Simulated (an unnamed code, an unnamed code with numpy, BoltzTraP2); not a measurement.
Computed results, one entry a study.

**What limits the mobility in CdS (Hawleyite)**

Symmetry: F-43m, No. 216, cubic system. The conventional cell has a = 5.833 Å, b = 5.833 Å, c = 5.833 Å, α = 90.00°, β = 90.00°, γ = 90.00°. Cd has 4 S at 2.53 Å nearest. S has 4 Cd at 2.53 Å nearest. Farther neighbours and most contacts between anions are not listed.

```yaml
method: DFT PBEsol, scalar-relativistic, plane waves, PAW
program: the unnamed code and the unnamed code with numpy post-processing
settings_of_one_run: cutoff 420 eV, 8×8×8 k-mesh, fixed occupations
cost: 3 runs, 22 s in all on 4 threads of Arm Neoverse V2, shared host (the runs of this entry)
notes: The program’s warnings: field response mesh resolution. The continuum model cannot tell whether a carrier traps itself on a few atoms, as holes do in many halides and oxides. Two models stand side by side: the polaron model dresses the carrier and counts polar modes alone, while the relaxation-time model keeps the bare mass and adds acoustic and impurity scattering, so their mobilities need not agree. Hellwarth’s formula also reads low where kT is well under the phonon energy, by about 3kT/2ħω. These are closed-form models on parabolic, isotropic bands, good for trends. They leave out intervalley, optical deformation and piezoelectric scattering, so where polar coupling is weak the mobilities can be several times too high, for holes up to ten times. Semilocal functionals usually give gaps that are too small, and light masses that are too light along with them. Spin–orbit coupling is left out, which can shift and split bands of the heavier elements.
electron_polaron: α = 0.359, binding 12.9 meV, Hellwarth mobility (polar modes) 867 cm²/Vs at 300 K
hole_polaron: α = 1.1, binding 40 meV, Hellwarth mobility (polar modes) 33 cm²/Vs at 300 K
electron_mobility_model_300_k_1e17_cm_minus3: 882 cm²/Vs
hole_mobility_model_300_k_1e17_cm_minus3: 40.9 cm²/Vs
electron_hydrogenic_level: 15.3 meV, effective-mass donor or acceptor, conductivity mass and static constant
electron_bohr_radius: 47.3 Å
froehlich_estimate_of_the_gap_shift: -52 meV, zero-point, weak-coupling estimate
```

The relaxation-time mobilities include in-scattering, computed again from the inputs after a first pass without it. The electron couples weakly to the polar modes (α under 1), and a band picture holds.

[Launcher and loader lines and one remark on files are left out of these logs.]

[Logs are printed without paths, hosts, clocks, repeated set-up lines and the standing remarks that a program may print on its own settings, such as how far it seeks lower states.]

[Hosts, paths, dates, database ids (printed as entryN), source tags and the programs' standing remarks are cut or masked in the printed files.]
